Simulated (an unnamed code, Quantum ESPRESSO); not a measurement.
## Quantum ESPRESSO and the unnamed code on the carriers of CeO2

Wanted: the same band-edge quantities of CeO2 from two programs at one cell.

Main program and level: Quantum ESPRESSO 7.5 and the unnamed code; DFT PBE, scalar-relativistic, plane waves, SSSP efficiency pseudopotentials, in the first sound run; inputs show where later runs differ.

The experiments to compare with:

“Strengths of covalent bonds in LnO2 determined from O K-edge XANES spectra using a Hubbard model” (2023, pmc:10646950) quotes from earlier work for CeO2, fluorite (bulk CeO2, literature): band gap (O 2p to Ce 4f charge-transfer optical gap, earlier measurement) 3.23 ± 0.05 eV [Literature optical onset of the O 2p to Ce 4f charge-transfer band].

## (1) The starting structure

It takes space group Fm-3m (No. 225, cubic). Conventional cell: a = 5.469 Å, b = 5.469 Å, c = 5.469 Å, α = 90.00°, β = 90.00°, γ = 90.00°. Nearest to Ce lie 8 O at 2.37 Å. Nearest to O lie 4 Ce at 2.37 Å. Farther neighbours and most contacts between anions are not listed.

## (2) Ground state, Quantum ESPRESSO

The self-consistent density of the unstrained cell, on which its band runs build.

File scf.in:

```
&CONTROL
  calculation = 'scf'
  prefix      = 'x'
  outdir      = './tmp'
  pseudo_dir  = './pseudo'
  tprnfor     = .true.
  tstress     = .true.
/
&SYSTEM
  ibrav       = 0
  nat         = 3
  ntyp        = 2
  ecutwfc     = 60.0
  ecutrho     = 480.0
  occupations = 'fixed'
  nbnd        = 14
/
&ELECTRONS
  conv_thr         = 1.0d-12
  mixing_beta      = 0.7
  electron_maxstep = 100
/
ATOMIC_SPECIES
 Ce    140.1160  Ce.upf
 O      15.9990  O.upf
CELL_PARAMETERS angstrom
     0.000000000    2.734459419    2.734459419
     2.734459419    0.000000000    2.734459419
     2.734459419    2.734459419    0.000000000
ATOMIC_POSITIONS crystal
 Ce     0.000000000   0.000000000   0.000000000
 O      0.250000000   0.250000000   0.250000000
 O      0.750000000   0.750000000   0.750000000
K_POINTS automatic
 8 8 8 0 0 0
```

Launch:

```sh
$ OMP_NUM_THREADS=1 mpirun -n 4 pw.x -nk 4 -in scf.in > scf.out
```

The program printed:

```text
Program PWSCF v.7.5

     This program is part of the open-source Quantum ESPRESSO suite
     for quantum simulation of materials; please cite
         "P. Giannozzi et al., J. Phys.:Condens. Matter 21 395502 (2009);
         "P. Giannozzi et al., J. Phys.:Condens. Matter 29 465901 (2017);
         "P. Giannozzi et al., J. Chem. Phys. 152 154105 (2020);
     in publications or presentations arising from this work. More details at

     file Ce.upf: wavefunction(s)  6S 0P 5D 0D 4F 0F renormalized
     file O.upf: wavefunction(s)  2P renormalized
     Message from routine setup:
     using ibrav=0 with symmetry is DISCOURAGED, use correct ibrav instead

     G-vector sticks info
     --------------------
     sticks:   dense  smooth     PW     G-vecs:    dense   smooth      PW
     Sum        1765     877    265                48869    17261    2891

     Using Slab Decomposition

     bravais-lattice index     =            0
     lattice parameter (alat)  =       7.3078  a.u.
     unit-cell volume          =     275.9568 (a.u.)^3
     number of atoms/cell      =            3
     number of atomic types    =            2
     number of electrons       =        24.00
     number of Kohn-Sham states=           14
     kinetic-energy cutoff     =      60.0000  Ry
     charge density cutoff     =     480.0000  Ry
     scf convergence threshold =      1.0E-12
     mixing beta               =       0.7000
     number of iterations used =            8  plain     mixing
     Exchange-correlation= SLA  PW   PBX  PBC
                           (   1   4   3   4   0   0   0)

     celldm(1)=   7.307778  celldm(2)=   0.000000  celldm(3)=   0.000000
     celldm(4)=   0.000000  celldm(5)=   0.000000  celldm(6)=   0.000000

     crystal axes: (cart. coord. in units of alat)
               a(1) = (   0.000000   0.707107   0.707107 )
               a(2) = (   0.707107   0.000000   0.707107 )
               a(3) = (   0.707107   0.707107   0.000000 )

     reciprocal axes: (cart. coord. in units 2 pi/alat)
               b(1) = ( -0.707107  0.707107  0.707107 )
               b(2) = (  0.707107 -0.707107  0.707107 )
               b(3) = (  0.707107  0.707107 -0.707107 )

     PseudoPot. # 1 for Ce read from file:
     ./pseudo/Ce.upf
     Pseudo is Projector augmented-wave + core cor, Zval = 12.0
     Shape of augmentation charge: BESSEL
     Using radial grid of 1102 points,  8 beta functions with:
                l(1) =   0
                l(2) =   0
                l(3) =   1
                l(4) =   1
                l(5) =   2
                l(6) =   2
                l(7) =   3
                l(8) =   3
     Q(r) pseudized with 0 coefficients

     PseudoPot. # 2 for O  read from file:
     ./pseudo/O.upf
     Pseudo is Projector augmented-wave + core cor, Zval =  6.0
     Shape of augmentation charge: BESSEL
     Using radial grid of 1095 points,  4 beta functions with:
                l(1) =   0
                l(2) =   0
                l(3) =   1
                l(4) =   1
     Q(r) pseudized with 0 coefficients

     atomic species   valence    mass     pseudopotential
     Ce               12.00   140.11600     Ce( 1.00)
     O                 6.00    15.99900     O ( 1.00)

     48 Sym. Ops., with inversion, found

   Cartesian axes

     site n.     atom                  positions (alat units)
         1        Ce     tau(   1) = (   0.0000000   0.0000000   0.0000000  )
         2        O      tau(   2) = (   0.3535534   0.3535534   0.3535534  )
         3        O      tau(   3) = (   1.0606602   1.0606602   1.0606602  )

     number of k points=    29
                       cart. coord. in units 2pi/alat
        k(    1) = (   0.0000000   0.0000000   0.0000000), wk =   0.0039062
        k(    2) = (   0.0883883   0.0883883  -0.0883883), wk =   0.0312500
        k(    3) = (   0.1767767   0.1767767  -0.1767767), wk =   0.0312500
        k(    4) = (   0.2651650   0.2651650  -0.2651650), wk =   0.0312500
        k(    5) = (  -0.3535534  -0.3535534   0.3535534), wk =   0.0156250
        k(    6) = (   0.1767767   0.0000000   0.0000000), wk =   0.0234375
        k(    7) = (   0.2651650   0.0883883  -0.0883883), wk =   0.0937500
        k(    8) = (   0.3535534   0.1767767  -0.1767767), wk =   0.0937500
        k(    9) = (  -0.2651650  -0.4419417   0.4419417), wk =   0.0937500
        k(   10) = (  -0.1767767  -0.3535534   0.3535534), wk =   0.0937500
        k(   11) = (  -0.0883883  -0.2651650   0.2651650), wk =   0.0937500
        k(   12) = (   0.0000000  -0.1767767   0.1767767), wk =   0.0468750
        k(   13) = (   0.3535534   0.0000000   0.0000000), wk =   0.0234375
        k(   14) = (   0.4419417   0.0883883  -0.0883883), wk =   0.0937500
        k(   15) = (  -0.1767767  -0.5303301   0.5303301), wk =   0.0937500
        k(   16) = (  -0.0883883  -0.4419417   0.4419417), wk =   0.0937500
[...]
k(   22) = (   0.3535534   0.1767767   0.0000000), wk =   0.0937500
        k(   23) = (  -0.2651650  -0.4419417   0.6187184), wk =   0.1875000
        k(   24) = (  -0.1767767  -0.3535534   0.5303301), wk =   0.0937500
        k(   25) = (  -0.1767767  -0.5303301   0.7071068), wk =   0.0937500
        k(   26) = (  -0.0883883  -0.4419417   0.6187184), wk =   0.1875000
        k(   27) = (   0.0000000  -0.3535534   0.5303301), wk =   0.0937500
        k(   28) = (  -0.7071068   0.1767767  -0.0000000), wk =   0.0468750
        k(   29) = (  -0.7071068   0.3535534   0.0000000), wk =   0.0234375

     Dense  grid:    48869 G-vectors     FFT dimensions: (  54,  54,  54)

     Smooth grid:    17261 G-vectors     FFT dimensions: (  40,  40,  40)

     Initial potential from superposition of free atoms

     starting charge      23.9930, renormalised to      24.0000
     Starting wfcs are   40 randomized atomic wfcs
     Checking if some PAW data can be deallocated...

     per-process dynamical memory:    51.1 Mb

     Self-consistent Calculation

     iteration #  1     ecut=    60.00 Ry     beta= 0.70
     Davidson diagonalization with overlap
     ethr =  1.00E-02,  avg # of iterations =  1.0

     total energy              =    -564.92183878 Ry
     estimated scf accuracy    <       1.54471849 Ry

     iteration #  2     ecut=    60.00 Ry     beta= 0.70
     Davidson diagonalization with overlap
     ethr =  6.44E-03,  avg # of iterations =  7.3

     total energy              =    -558.84111649 Ry
     estimated scf accuracy    <      85.73198055 Ry

     iteration #  3     ecut=    60.00 Ry     beta= 0.70
     Davidson diagonalization with overlap
     ethr =  6.44E-03,  avg # of iterations =  9.3

[...]
total energy              =    -565.84056998 Ry
     estimated scf accuracy    <          1.1E-11 Ry

     iteration # 68     ecut=    60.00 Ry     beta= 0.70
     Davidson diagonalization with overlap
     ethr =  1.00E-13,  avg # of iterations =  1.0

     total energy              =    -565.84056998 Ry
     estimated scf accuracy    <          1.1E-11 Ry

     iteration # 69     ecut=    60.00 Ry     beta= 0.70
     Davidson diagonalization with overlap
     ethr =  1.00E-13,  avg # of iterations =  1.0

     total energy              =    -565.84056998 Ry
     estimated scf accuracy    <          7.8E-12 Ry

     iteration # 70     ecut=    60.00 Ry     beta= 0.70
     Davidson diagonalization with overlap
     ethr =  1.00E-13,  avg # of iterations =  1.0

     total energy              =    -565.84056998 Ry
     estimated scf accuracy    <          3.6E-12 Ry

     iteration # 71     ecut=    60.00 Ry     beta= 0.70
     Davidson diagonalization with overlap
     ethr =  1.00E-13,  avg # of iterations =  1.0

     total energy              =    -565.84056998 Ry
     estimated scf accuracy    <          4.2E-12 Ry

     iteration # 72     ecut=    60.00 Ry     beta= 0.70
     Davidson diagonalization with overlap
     ethr =  1.00E-13,  avg # of iterations =  1.0

     total energy              =    -565.84056998 Ry
     estimated scf accuracy    <          1.7E-12 Ry

     iteration # 73     ecut=    60.00 Ry     beta= 0.70
     Davidson diagonalization with overlap
     ethr =  1.00E-13,  avg # of iterations =  2.0

     End of self-consistent calculation

          k = 0.0000 0.0000 0.0000 (  2109 PWs)   bands (ev):

   -22.0292  -5.8002  -4.8433  -4.2041  -4.2041  -4.2041   6.7688   6.7688
     6.7688   9.9002   9.9002   9.9002  12.6161  12.6161

          k = 0.0884 0.0884-0.0884 (  2139 PWs)   bands (ev):

   -22.0033  -6.3053  -4.9622  -4.2371  -4.2371  -3.6678   6.9068   6.9068
     7.1402   9.7605   9.8442   9.8442  12.6030  12.6031

          k = 0.1768 0.1768-0.1768 (  2160 PWs)   bands (ev):

   -21.9400  -7.0588  -5.2568  -4.3149  -4.3149  -2.7942   7.2293   7.2293
     8.0165   9.5043   9.7357   9.7357  12.5567  12.5567

          k = 0.2652 0.2652-0.2652 (  2162 PWs)   bands (ev):

   -21.8751  -7.6082  -5.5218  -4.3900  -4.3900  -2.1087   7.5194   7.5194
     8.8475   9.3612   9.6867   9.6867  12.4994  12.5036

          k =-0.3536-0.3536 0.3536 (  2138 PWs)   bands (ev):

   -21.8478  -7.8072  -5.6235  -4.4204  -4.4204  -1.8493   7.6230   7.6230
     9.2200   9.2821   9.6923   9.6923  12.3163  12.4841

          k = 0.1768 0.0000 0.0000 (  2149 PWs)   bands (ev):

   -21.9947  -6.4308  -4.9602  -4.2886  -4.2886  -3.4930   7.0057   7.0057
     7.1815   9.3338  10.0103  10.0103  12.5693  12.6259

          k = 0.2652 0.0884-0.0884 (  2158 PWs)   bands (ev):

   -21.9438  -6.9861  -5.3447  -4.3784  -4.1340  -2.8890   7.2958   7.3153
     7.8777   8.8666  10.0241  10.0357  12.5198  12.6075

          k = 0.3536 0.1768-0.1768 (  2150 PWs)   bands (ev):

   -21.8792  -7.4780  -5.8497  -4.4524  -3.9285  -2.3159   7.6246   7.6422
     8.6017   8.8071   9.9317   9.9843  12.4759  12.5123

          k =-0.2652-0.4419 0.4419 (  2166 PWs)   bands (ev):

   -21.8391  -7.7202  -6.1509  -4.4700  -3.8365  -2.0038   7.7752   7.8236
     8.7129   9.2739   9.7229  10.0337  12.3493  12.4734

          k =-0.1768-0.3536 0.3536 (  2155 PWs)   bands (ev):

   -21.8482  -7.6462  -6.1585  -4.4220  -3.8078  -2.1133   7.7382   7.7870
     8.8351   9.1555   9.4797  10.1739  12.3841  12.5103

          k =-0.0884-0.2652 0.2652 (  2159 PWs)   bands (ev):

   -21.9008  -7.2866  -5.8610  -4.3344  -3.8458  -2.6042   7.4888   7.5247
     8.4628   9.0586   9.4206  10.2256  12.4825  12.5612

          k = 0.0000-0.1768 0.1768 (  2153 PWs)   bands (ev):

   -21.9649  -6.7599  -5.3383  -4.2567  -4.0458  -3.2209   7.1029   7.1884
     7.6279   9.3977   9.5985  10.1205  12.5520  12.5940

          k = 0.3536 0.0000 0.0000 (  2181 PWs)   bands (ev):

   -21.9102  -7.3028  -5.2240  -4.4841  -4.4841  -2.4071   7.6524   7.6524
     8.1280   8.2336  10.2044  10.2044  12.4703  12.6286

          k = 0.4419 0.0884-0.0884 (  2155 PWs)   bands (ev):

   -21.8580  -7.6231  -5.8071  -4.5688  -4.1080  -2.0249   7.6419   8.0507
     8.1388   8.9303  10.1322  10.1933  12.4318  12.5463

          k =-0.1768-0.5303 0.5303 (  2166 PWs)   bands (ev):

   -21.8178  -7.6956  -6.5100  -4.5861  -3.5190  -1.9845   7.6067   8.3385
     8.4626   9.4564   9.7851  10.1805  12.4128  12.4450

          k =-0.0884-0.4419 0.4419 (  2172 PWs)   bands (ev):

   -21.8138  -7.4915  -6.9349  -4.5272  -3.0593  -2.3025   7.8748   8.3930
     8.4271   9.3267   9.4925  10.3648  12.3703  12.4975

          k = 0.0000-0.3536 0.3536 (  2151 PWs)   bands (ev):

[...]
k = 0.5303-0.0000 0.0000 (  2156 PWs)   bands (ev):

[...]
k =-0.0884-0.6187 0.6187 (  2169 PWs)   bands (ev):

[...]
k = 0.0000-0.5303 0.5303 (  2171 PWs)   bands (ev):

[...]
k =-0.7071 0.0000 0.0000 (  2200 PWs)   bands (ev):

[...]
k = 0.3536 0.1768 0.0000 (  2168 PWs)   bands (ev):

   -21.8921  -7.3358  -5.8874  -4.4297  -3.8235  -2.5060   7.6709   7.6739
[...]
k =-0.2652-0.4419 0.6187 (  2169 PWs)   bands (ev):

   -21.8395  -7.5454  -6.4836  -4.5155  -3.3821  -2.2813   7.8928   8.0618
[...]
k =-0.1768-0.3536 0.5303 (  2174 PWs)   bands (ev):

   -21.8175  -7.5976  -6.7305  -4.5537  -3.2102  -2.2023   8.0077   8.0934
[...]
k =-0.1768-0.5303 0.7071 (  2170 PWs)   bands (ev):

   -21.8180  -7.7701  -6.2853  -4.6576  -3.7495  -1.8335   7.3726   8.4323
     8.5703   9.4295   9.8398  10.2212  12.4078  12.5102

          k =-0.0884-0.4419 0.6187 (  2179 PWs)   bands (ev):

   -21.7959  -7.6301  -6.9049  -4.6909  -3.1084  -2.0557   7.5173   8.4347
     8.9450   9.5049   9.7094  10.1213  12.3880  12.4739

          k = 0.0000-0.3536 0.5303 (  2186 PWs)   bands (ev):

   -21.8049  -7.3665  -7.1649  -4.6256  -2.6346  -2.5673   7.9142   8.1571
     8.7289   9.3582   9.5787  10.3113  12.3829  12.5071

          k =-0.7071 0.1768-0.0000 (  2170 PWs)   bands (ev):

   -21.7869  -7.9265  -6.4280  -4.7542  -3.7395  -1.5611   7.0128   8.8957
     9.3076   9.6210   9.7530   9.8791  12.4130  12.4462

          k =-0.7071 0.3536 0.0000 (  2180 PWs)   bands (ev):

   -21.7868  -7.3417  -7.3417  -4.7659  -2.4910  -2.4910   7.6268   8.2370
     9.4323   9.4323   9.7911   9.8484  12.3823  12.4884

     highest occupied, lowest unoccupied level (ev):    10.4602   12.3163

!    total energy              =    -565.84056998 Ry
     total all-electron energy =      -783.534355 Ry
     estimated scf accuracy    <          7.8E-13 Ry

     The total energy is the sum of the following terms:
     one-electron contribution =     -12.42911564 Ry
     hartree contribution      =      24.86931310 Ry
     xc contribution           =     -28.73618754 Ry
     ewald contribution        =    -125.76476723 Ry
     one-center paw contrib.   =    -423.77981267 Ry

     convergence has been achieved in  73 iterations

     Forces acting on atoms (cartesian axes, Ry/au):

     atom    1 type  1   force =     0.00000000    0.00000000    0.00000000
     atom    2 type  2   force =     0.00000000   -0.00000000    0.00000000
     atom    3 type  2   force =    -0.00000000    0.00000000   -0.00000000

     Total force =     0.000000     Total SCF correction =     0.000000

     Computing stress (Cartesian axis) and pressure

          total   stress  (Ry/bohr**3)                   (kbar)     P=       -0.26
  -0.00000178  -0.00000000  -0.00000000           -0.26       -0.00       -0.00
  -0.00000000  -0.00000178  -0.00000000           -0.00       -0.26       -0.00
  -0.00000000  -0.00000000  -0.00000178           -0.00       -0.00       -0.26

     Writing all to output data dir ./tmp/x.save/ :
     XML data file, charge density, pseudopotentials, collected wavefunctions

   JOB DONE.
```

It took 83 s on 4 MPI ranks of Arm Neoverse V1, shared host; peak memory 0.2 GiB.

This step gave:

```
free energy                  : -7698.6532 eV
energy per atom              : -2566.2177 eV
volume per atom              : 13.63 Å³
pressure                     : -0.02600 GPa
gap on the ground-state mesh : 1.856 eV
```

At this level the gap is 1.86 eV on the k-mesh of the self-consistent run, which can miss the band edges.

(Continued in part 2 of 4.)

[Launcher and loader lines and one remark on files are left out of these logs.]

[Logs are printed without paths, hosts, clocks, repeated set-up lines and the standing remarks that a program may print on its own settings, such as how far it seeks lower states.]

[Hosts, paths, dates, database ids (printed as entryN), source tags and the programs' standing remarks are cut or masked in the printed files.]
